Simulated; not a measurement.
# GaN (P6_3mc): how G0W0 depends on its starting point, part 2 of 2

Aim: G0W0 for GaN (P6_3mc) on several starting functionals, at one mesh, band count and screening cutoff.

G0W0 on several functionals, plane waves, PAW. Known limits of the many-body steps: not at the basis limit; no spin-orbit coupling.

So far. Step 3 (G0W0 on LDA): Against the run with 6×6×4 mesh, 103 empty bands, screening to 100 eV, PAW set soft_1 files on PBE, the gap moves by +0.04 eV. Step 4 (G0W0 on r2SCAN): Against the run with 6×6×4 mesh, 103 empty bands, screening to 100 eV, PAW set soft_1 files on LDA, the gap moves by +0.20 eV, while the start moved by +0.41 eV.

The database entry behind the starting cell has ideal inner coordinates that were not refined, so it need not match the best structure at ambient conditions.

In doubt: masses and optical values from hybrid runs of this build are listed as unsure (steps 5, 6, 7), which bears on the screening that GW takes from such a start.

**5. G0W0 on HSE06**

This step: G0W0 on HSE06, plane waves, PAW; PAW set soft_1.

Input file input.yaml:

```yaml
crystal:
  lattice:
    - [3.19, 0.0, 0.0]
    - [-1.595, 2.7626210381, 0.0]
    - [0.0, 0.0, 5.189]
  atoms:
    - { symbol: Ga, position: [0.6666666667, 0.3333333333, 0.0] }
    - { symbol: Ga, position: [0.3333333333, 0.6666666667, 0.5] }
    - { symbol: "N", position: [0.6666666667, 0.3333333333, 0.375] }
    - { symbol: "N", position: [0.3333333333, 0.6666666667, 0.875] }
kpoints:
  mp_grid: { grid: [6, 6, 4] }
hamiltonian:
  xc: hse06
  pseudopotentials: { kind: paw, paw: { folder: soft_1 } }
scf:
  occupations: { method: fixed }
gw:
  n_empty_bands: 103
  ecut_chi: 100
  qp_bands: [v2, c2]
  qp_kpoints: band_edges
  screening: { model: contour_deformation }
```

On the command line:

```sh
> dft run input.yaml --threads 3 --pin off --max-ram 92160MiB --backend cuda --events-out ev --progress --plain --runs-dir out --devices 1 --max-vram 13GiB
```

Numbers of over 12 decimals in the logs are rounded to 6 here.

The program printed:

```text
GPUs: using 1 of 1 available (devices: 1).
[...]
davidson cushion auto → on  (no smearing: the cushion is to keep the highest requested band from converging to the state above it; pin scf.eigensolver.cushion to override)
[...]
GPU FFT provider: cuFFT
GPU libraries: cuBLAS 13.8.2, cuFFT 12.4.0, cuSOLVER 12.3.4
Crystal: 4 atoms, lattice volume = 45.729 Å³
Basis set: ecut = 420 eV, 917 PW (Γ)
[...]
1    19     13.1982   -11.3797    -3.5357   -15.5108  0.8274    13.7959    13.7937  root
     1    20     14.6270    -9.6798    -4.1290   -14.3555  0.8361    15.1758    15.1737  root
[...]
20    17      7.2509   -22.1520     3.1723   -18.9992  0.7986     7.2703     7.2704  root
    20    18      7.2509   -22.1520     3.1723   -18.9992  0.7986     7.2703     7.2704  root
    20    19     16.7269    -8.9567    -4.3794   -13.8117  0.8352    17.2042    17.2024  root
    20    20     16.7269    -8.9567    -4.3794   -13.8117  0.8352    17.2042    17.2024  root
[key lines of the parts left out:]
Free energy (F): -8336.815766 eV
Fermi energy:    8.847837 eV
```

Elapsed: 37 s, on 1 × NVIDIA H100 80GB HBM3 (shared by 6 runs) with 3 threads of AMD EPYC 7R13 (Zen 3), shared host; peak memory 1.6 GiB; 40 s of CPU time.

Numbers from this step:

| Quantity | Value |
| --- | --- |
| bands summed | 121 |
| RPA ε∞ on this mesh (eigenvalues) | 4.546, 4.546, 4.564 |
| plane waves in the screening matrix | 99 |
| G0W0 gap on the mesh | 3.583 eV |
| k of the valence top | 0, 0, 0 |
| k of the conduction bottom | 0, 0, 0 |
| starting gap on the mesh | 3.149 eV |
| least direct G0W0 gap on the computed points | 3.583 eV |

Against the run with 6×6×4 mesh, 103 empty bands, screening to 100 eV, PAW set soft_1 files on r2SCAN, the gap moves by +0.35 eV, while the start moved by +0.84 eV.

**6. G0W0 on PBE0**

This step: G0W0 on PBE0, plane waves, PAW; PAW set soft_1.

input.yaml: that of step 5 with these lines changed.

```diff
@@ -13,3 +13,3 @@
 hamiltonian:
-  xc: hse06
+  xc: pbe0
   pseudopotentials: { kind: paw, paw: { folder: soft_1 } }
```

The program printed:

```text
GPUs: using 1 of 1 available (devices: 1).
[...]
GPU FFT provider: cuFFT
GPU libraries: cuBLAS 13.8.2, cuFFT 12.4.0, cuSOLVER 12.3.4
Crystal: 4 atoms, lattice volume = 45.729 Å³
Basis set: ecut = 420 eV, 917 PW (Γ)
Bands: 22, of which v1, the nominal top of the filled ones, is band 18 counted from 1 (17 counted from 0)
Symmetry: 12 space group operations
[...]
k-points: 21 of 144 (time reversal used)
[...]
1    19     13.5373   -11.3421    -3.4665   -15.1564  0.8368    13.8857    13.8851  root
     1    20     14.9818    -9.6797    -4.0306   -14.0051  0.8449    15.2770    15.2765  root
[...]
20    17      6.8622   -22.1598     3.0616   -19.3942  0.8093     7.1576     7.1582  root
    20    18      6.8622   -22.1598     3.0616   -19.3942  0.8093     7.1576     7.1582  root
    20    19     17.0961    -8.9598    -4.2683   -13.4477  0.8444    17.3160    17.3156  root
    20    20     17.0961    -8.9598    -4.2683   -13.4477  0.8444    17.3160    17.3156  root
[key lines of the parts left out:]
Free energy (F): -8337.025830 eV
Fermi energy:    8.473848 eV
```

The job ended after 40 s (1 × NVIDIA H100 80GB HBM3 (shared by 6 runs) with 3 threads; peak memory 1.6 GiB).

This step gave:

* bands summed: 121
* RPA ε∞ on this mesh (eigenvalues): 4.236, 4.236, 4.258
* plane waves in the screening matrix: 99
* G0W0 gap on the mesh: 3.770 eV
* k of the valence top: 0, 0, 0
* k of the conduction bottom: 0, 0, 0
* starting gap on the mesh: 3.840 eV
* least direct G0W0 gap on the computed points: 3.770 eV

Against the run with 6×6×4 mesh, 103 empty bands, screening to 100 eV, PAW set soft_1 files on HSE06, the gap moves by +0.19 eV, while the start moved by +0.69 eV.

**7. G0W0 on Hartree-Fock**

This step: G0W0 on Hartree-Fock, plane waves, PAW; PAW set soft_1.

input.yaml: that of step 6 with these lines changed.

```diff
@@ -13,3 +13,3 @@
 hamiltonian:
-  xc: pbe0
+  xc: hf
   pseudopotentials: { kind: paw, paw: { folder: soft_1 } }
```

The program printed:

```text
GPUs: using 1 of 1 available (devices: 1).
[...]
GPU FFT provider: cuFFT
GPU libraries: cuBLAS 13.8.2, cuFFT 12.4.0, cuSOLVER 12.3.4
Crystal: 4 atoms, lattice volume = 45.729 Å³
Basis set: ecut = 420 eV, 917 PW (Γ)
Bands: 22, of which v1, the nominal top of the filled ones, is band 18 counted from 1 (17 counted from 0)
Symmetry: 12 space group operations
[...]
k-points: 21 of 144 (time reversal used)
[...]
1    19     17.9002    -9.5776    -2.9154    -9.6009  0.9002    15.0243    15.0081  root
     1    20     19.6965    -8.5719    -3.1568    -8.5932  0.9044    16.5807    16.5609  root
[...]
20    17      4.1247   -22.0751     2.3500   -22.0616  0.8819     6.4471     6.4611  root
    20    18      4.1247   -22.0751     2.3500   -22.0616  0.8819     6.4471     6.4611  root
    20    19     21.8267    -7.7774    -3.2588    -7.7870  0.9050    18.6001    18.5775  root
    20    20     21.8267    -7.7774    -3.2588    -7.7870  0.9050    18.6001    18.5775  root
[key lines of the parts left out:]
Free energy (F): -8246.559962 eV
Fermi energy:    5.988635 eV
```

Wall time 30 s (1 × NVIDIA H100 80GB HBM3 (shared by 6 runs) with 3 threads); peak memory 1.6 GiB.

Numbers from this step:

```yaml
bands_summed: 121
rpa_eps_infinity_on_this_mesh_eigenvalues: 2.528, 2.528, 2.552
plane_waves_in_the_screening_matrix: 99
g0w0_gap_on_the_mesh: 5.588 eV
k_of_the_valence_top: 0, 0, 0
k_of_the_conduction_bottom: 0, 0, 0
starting_gap_on_the_mesh: 10.70 eV
least_direct_g0w0_gap_on_the_computed_points: 5.588 eV
```

Against the run with 6×6×4 mesh, 103 empty bands, screening to 100 eV, PAW set soft_1 files on PBE0, the gap moves by +1.82 eV, while the start moved by +6.86 eV.

**8. Side by side**

All on the 6×6×4 mesh with 103 empty bands and screening to 100 eV. Times are wall times on 1 × NVIDIA H100 80GB HBM3 (shared by 6 runs) with 3 threads of AMD EPYC 7R13 (Zen 3), shared host, good to a factor of about two.

```tsv
start	starting gap (eV)	shift (eV)	G0W0 gap (eV)	RPA ε∞ (harmonic mean)	Z (valence, conduction)	time
PBE	1.89	+1.10	2.99	6.03	0.77, 0.81	16 s
LDA	1.90	+1.14	3.04	6.12	0.77, 0.80	22 s
r2SCAN	2.31	+0.93	3.23	5.29	0.79, 0.82	24 s
HSE06	3.15	+0.43	3.58	4.55	0.80, 0.83	37 s
PBE0	3.84	−0.07	3.77	4.24	0.81, 0.84	40 s
Hartree-Fock	10.70	−5.11	5.59	2.54	0.88, 0.90	30 s
```

The parts of the quasiparticle energy at the two band edges (eV; QP = start + Σx + Σc − Vxc):

```tsv
run	edge	start	Σx	Σc	Vxc	Z	QP
PBE	valence top	9.68	-23.86	3.21	-20.23	0.77	9.27
PBE	conduction bottom	11.57	-11.54	-3.54	-15.77	0.81	12.26
LDA	valence top	9.31	-23.79	3.14	-20.41	0.77	9.06
LDA	conduction bottom	11.21	-11.65	-3.61	-16.14	0.80	12.10
r2SCAN	valence top	9.40	-23.93	3.15	-20.55	0.79	9.17
r2SCAN	conduction bottom	11.71	-11.17	-3.56	-15.42	0.82	12.41
HSE06	valence top	8.85	-23.61	2.96	-20.74	0.80	8.94
HSE06	conduction bottom	12.00	-10.90	-3.52	-14.96	0.83	12.53
```

For a hybrid start, Vxc holds its share of exact exchange.

**9. Outcome**

| Quantity | Value |
| --- | --- |
| G0W0@PBE | 2.99 eV (start 1.89 eV) |
| G0W0@LDA | 3.04 eV (start 1.90 eV) |
| G0W0@r2SCAN | 3.23 eV (start 2.31 eV) |
| G0W0@HSE06 | 3.58 eV (start 3.15 eV) |
| G0W0@PBE0 | 3.77 eV (start 3.84 eV) |
| G0W0@Hartree-Fock | 5.59 eV (start 10.70 eV) |
| known limits | not at the basis limit; no spin-orbit coupling |

What this shows: The starting gaps span 8.81 eV and the G0W0 gaps 2.59 eV. Between PBE and Hartree-Fock, 2.59 eV of the 8.81 eV survives, 29 %. Hartree-Fock screens less than PBE (ε∞ 2.54 against 6.03). Of the 2.59 eV by which its G0W0 gap is higher, the correlation part gives +1.59 eV, and exchange with the one-particle terms, which follow the orbitals, +1.01 eV. On PBE0 and Hartree-Fock the correction is negative: that start lies above its own G0W0 value. The smallest correction, −0.07 eV, is on PBE0, the start nearest to reproducing itself. Bands and cutoff are finite, so the gap is not at the basis limit. The miss can reach some tenths of an eV and take either sign; the mesh is an error of its own. The program warns that the mesh is coarse for exact exchange, which bears on the hybrid start's gap. The many-body steps are scalar-relativistic: spin-orbit coupling is not in them.

[Paths, hosts, dates, memory and timing lines, banners, echoed tables and standing remarks are left out of the program output.]

[Logs are printed without paths, hosts, clocks, repeated set-up lines and the standing remarks that a program may print on its own settings, such as how far it seeks lower states.]

[Runs of the session that timed out or met a known fault of the program may be left out.]

[Cells called generated may have been cut or substituted from an entry of the Crystallography Open Database or the Materials Project.]

[Hosts, paths, dates, database ids (printed as entryN), source tags and the programs' standing remarks are cut or masked in the printed files.]
